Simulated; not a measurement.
**SnS2 (P6_3mc): a many-body input that goes wrong, and its mend**

What is wrong with this input for SnS2 (P6_3mc)?

Calculated with an electronic-structure code; G0W0 on LDA, plane waves, PAW.

### Step 1. Starting point

It takes space group P6_3mc (No. 186, hexagonal). Conventional cell: a = 3.633 Å, b = 3.633 Å, c = 11.430 Å, α = 90.00°, β = 90.00°, γ = 120.00°. Sn has 6 S at 2.56 Å nearest. S has 3 Sn at 2.56 Å nearest. S has 3 Sn at 2.56 Å nearest. Farther neighbours and most contacts between anions are not listed.

Coordinates:

```cif
data_structure
_symmetry_space_group_name_H-M 'P6_3mc'
_symmetry_Int_Tables_number 186
_cell_length_a 3.6330
_cell_length_b 3.6330
_cell_length_c 11.4302
_cell_angle_alpha 90.000
_cell_angle_beta 90.000
_cell_angle_gamma 120.000
_cell_volume 130.65
loop_
_atom_site_label
_atom_site_type_symbol
_atom_site_symmetry_multiplicity
_atom_site_Wyckoff_symbol
_atom_site_fract_x
_atom_site_fract_y
_atom_site_fract_z
_atom_site_occupancy
Sn1 Sn 2 b 0.33333 0.66667 0.62510 1
S1 S 2 b 0.66667 0.33333 0.75324 1
S2 S 2 a 0.00000 0.00000 0.99666 1
```

The structure was relaxed with LDA. This is not the form that SnS2 usually takes at ambient conditions. The runs that relaxed it are not among those shown. The default PAW set here is soft_2. Its files were made with PBE.

### Step 2. First try

Contents of input.yaml:

```yaml
crystal:
  lattice:
    - [3.6329521129, 0.0, 0.0]
    - [-1.8164760564, 3.1462288205, 0.0]
    - [0.0, 0.0, 11.4301507373]
  atoms:
    - { symbol: Sn, position: [0.3333333333, 0.6666666667, 0.6251043855] }
    - { symbol: Sn, position: [0.6666666667, 0.3333333333, 0.1251043855] }
    - { symbol: S, position: [0.6666666667, 0.3333333333, 0.7532371345] }
    - { symbol: S, position: [0.3333333333, 0.6666666667, 0.2532371345] }
    - { symbol: S, position: [0.0, 0.0, -0.00333952] }
    - { symbol: S, position: [0.0, 0.0, 0.49666048] }
kpoints:
  mp_grid: { grid: [6, 6, 2] }
hamiltonian:
  xc: lda
scf:
  occupations: { method: fixed }
gw:
  n_empty_bands: 137
  ecut_chi: 60
  qp_bands: [v2, c2]
  qp_kpoints: band_edges
  screening: { model: contour_deformation }
  plasmon_pole_fit_frequency: 20
```

Run with:

```bash
> dft run input.yaml --threads 3 --pin off --max-ram 92160MiB --backend cpu --events-out ev --progress --plain --runs-dir out
```

Numbers of over 12 decimals in the logs are rounded to 6 here.

The program printed:

```text
Error: inconsistent input (gw.plasmon_pole_fit_frequency, gw.screening.model): the fit frequency is the Godby–Needs plasmon-pole model's, and contour deformation fits no pole — remove gw.plasmon_pole_fit_frequency, or set gw.screening.model: godby_needs
```

It took 0.04 s on 3 threads of AMD EPYC 7R13 (Zen 3), shared host; peak memory 0.038 GiB.

**Diagnosis.**

The input was rejected at the start.

The program's message: “Error: inconsistent input (gw.plasmon_pole_fit_frequency, gw.screening.model): the fit frequency is the Godby–Needs plasmon-pole model's, and contour deformation fits no pole — remove gw.plasmon_pole_ …”

The fault: fit frequency beside contour deformation. Contour deformation fits no pole, so the key has no meaning there.

### Step 3. A better input

Now the one-shot GW correction: screening in the RPA, then the self-energy of the levels asked for.

input.yaml: that of step 2 with these lines changed.

```diff
@@ -24,2 +24 @@
   screening: { model: contour_deformation }
-  plasmon_pole_fit_frequency: 20
```

Run with:

```bash
> dft run input.yaml --threads 3 --pin off --max-ram 92160MiB --backend cuda --events-out ev --progress --plain --runs-dir out --devices 1 --max-vram 13GiB
```

The program printed:

```text
GPUs: using 1 of 1 available (devices: 1).
[...]
device memory: the entry about to start is reckoned to put 1.1 GiB on a device that reports 56.6 GiB free (of which the cap on the GPU budget leaves the run 13.0 GiB)
GPU FFT provider: cuFFT
GPU libraries: cuBLAS 13.8.2, cuFFT 12.4.0, cuSOLVER 12.3.4
Crystal: 6 atoms, lattice volume = 130.648 Å³
Basis set: ecut = 420 eV, 2499 PW (Γ)
Bands: 32, of which v1, the nominal top of the filled ones, is band 26 counted from 1 (25 counted from 0)
Symmetry: 12 space group operations
[...]
k-points: 14 of 72
[...]
GPU buffer pool allocated for 50000 grid points (all kernels)
GPU transforms: local potential and band sums: pruned to the plane-wave sphere, on 25×25×80
[...]
SCF iter   1: F=—  HF=-15239.608935 eV  |F-HF|=—  |Δ(HF+E_count)|=         —  Δρ=7.91e-3  dr2=8.35e-2  ethr=1.77e-3  ⟨swp⟩=4.1  Hψ=1650  notcnv=0  defer=56
[...]
0    25      6.6213   -18.3970     2.1661   -16.2759  0.7422     6.6663     6.6663  root
     0    26      6.9785   -18.5136     2.4188   -16.1024  0.7419     6.9860     6.9860  root
     0    27      8.5697   -12.0572    -3.2207   -16.2544  0.7837     9.5602     9.5460  root
     0    28      9.9365   -12.1754    -3.6038   -16.7802  0.7623    10.9631    10.9375  root
     1    25      6.5408   -18.3576     2.2009   -16.1973  0.7410     6.5814     6.5814  root
     1    26      6.5408   -18.3576     2.2009   -16.1973  0.7410     6.5814     6.5814  root
     1    27      9.4229   -12.5015    -3.2572   -16.7211  0.7707    10.4048    10.3853  root
     1    28      9.4229   -12.5015    -3.2572   -16.7211  0.7707    10.4048    10.3853  root
[...]
12    25      5.7740   -17.4591     2.5844   -14.8118  0.7214     5.7110     5.7111  root
    12    26      6.5831   -18.2943     2.3898   -15.8838  0.7380     6.5624     6.5625  root
    12    27      9.3950   -11.6289    -3.4559   -16.0236  0.7546    10.3568    10.3337  root
    12    28      9.3950   -11.6289    -3.4559   -16.0236  0.7546    10.3568    10.3337  root
[key lines of the parts left out:]
SCF converged after 7 iterations
Free energy (F): -15239.583580 eV
Fermi energy:    6.978454 eV
```

Elapsed: 16 s, on 1 × NVIDIA H100 80GB HBM3 (shared by 6 runs) with 3 threads; peak memory 1.2 GiB.

In the SCF lines HF is the Harris–Foulkes energy and dr2 the Hartree energy of the density residual, in eV; the loop may stop once dr2 is under the threshold and the program's other checks hold. Hψ counts applications of the Hamiltonian.

This step gave:

```yaml
bands_summed: 163
rpa_eps_infinity_on_this_mesh_eigenvalues: 7.897, 9.701, 9.701
plane_waves_in_the_screening_matrix: 135
q_points_in_the_mesh: 72
g0w0_gap_on_the_mesh: 1.662 eV
k_of_the_valence_top: 0, 0, 0
k_of_the_conduction_bottom: 0, -0.5, 0
starting_gap_on_the_mesh: 0.8468 eV
z_at_the_valence_top: 0.7419
z_at_the_conduction_bottom: 0.7779
least_direct_g0w0_gap_on_the_computed_points: 2.054 eV
```

The gap on the mesh goes from 0.85 eV to 1.66 eV, a correction of +0.82 eV. Between the two edge states, bare exchange in place of the xc potential would open the gap by 6.24 eV, and correlation takes back 5.43 eV.

### Step 4. Results

| Property | Result |
| --- | --- |
| first try | refused after 0.04 s |
| better run | G0W0 gap on the mesh 1.66 eV (6×6×2 mesh, 137 empty bands, screening to 60 eV) |

**Reading.** The second run differs in: plasmon pole fit frequency. Bands and cutoff are finite, so the gap is not at the basis limit. The miss can reach some tenths of an eV and take either sign; the mesh is an error of its own. The 6×6×2 mesh is coarse for this cell (its supercell is 22 Å along the shortest edge). The RPA ε∞ on it, from the LDA start, is 7.90 and 9.70; such meshes misread the long-range screening, most where the gap is narrow. The many-body steps are scalar-relativistic: spin-orbit coupling is not in them.

[Paths, hosts, dates, memory and timing lines, banners, echoed tables and standing remarks are left out of the program output.]

[Logs are printed without paths, hosts, clocks, repeated set-up lines and the standing remarks that a program may print on its own settings, such as how far it seeks lower states.]

[Runs of the session that timed out or met a known fault of the program may be left out.]

[Cells called generated may have been cut or substituted from an entry of the Crystallography Open Database or the Materials Project.]

[Hosts, paths, dates, database ids (printed as entryN), source tags and the programs' standing remarks are cut or masked in the printed files.]
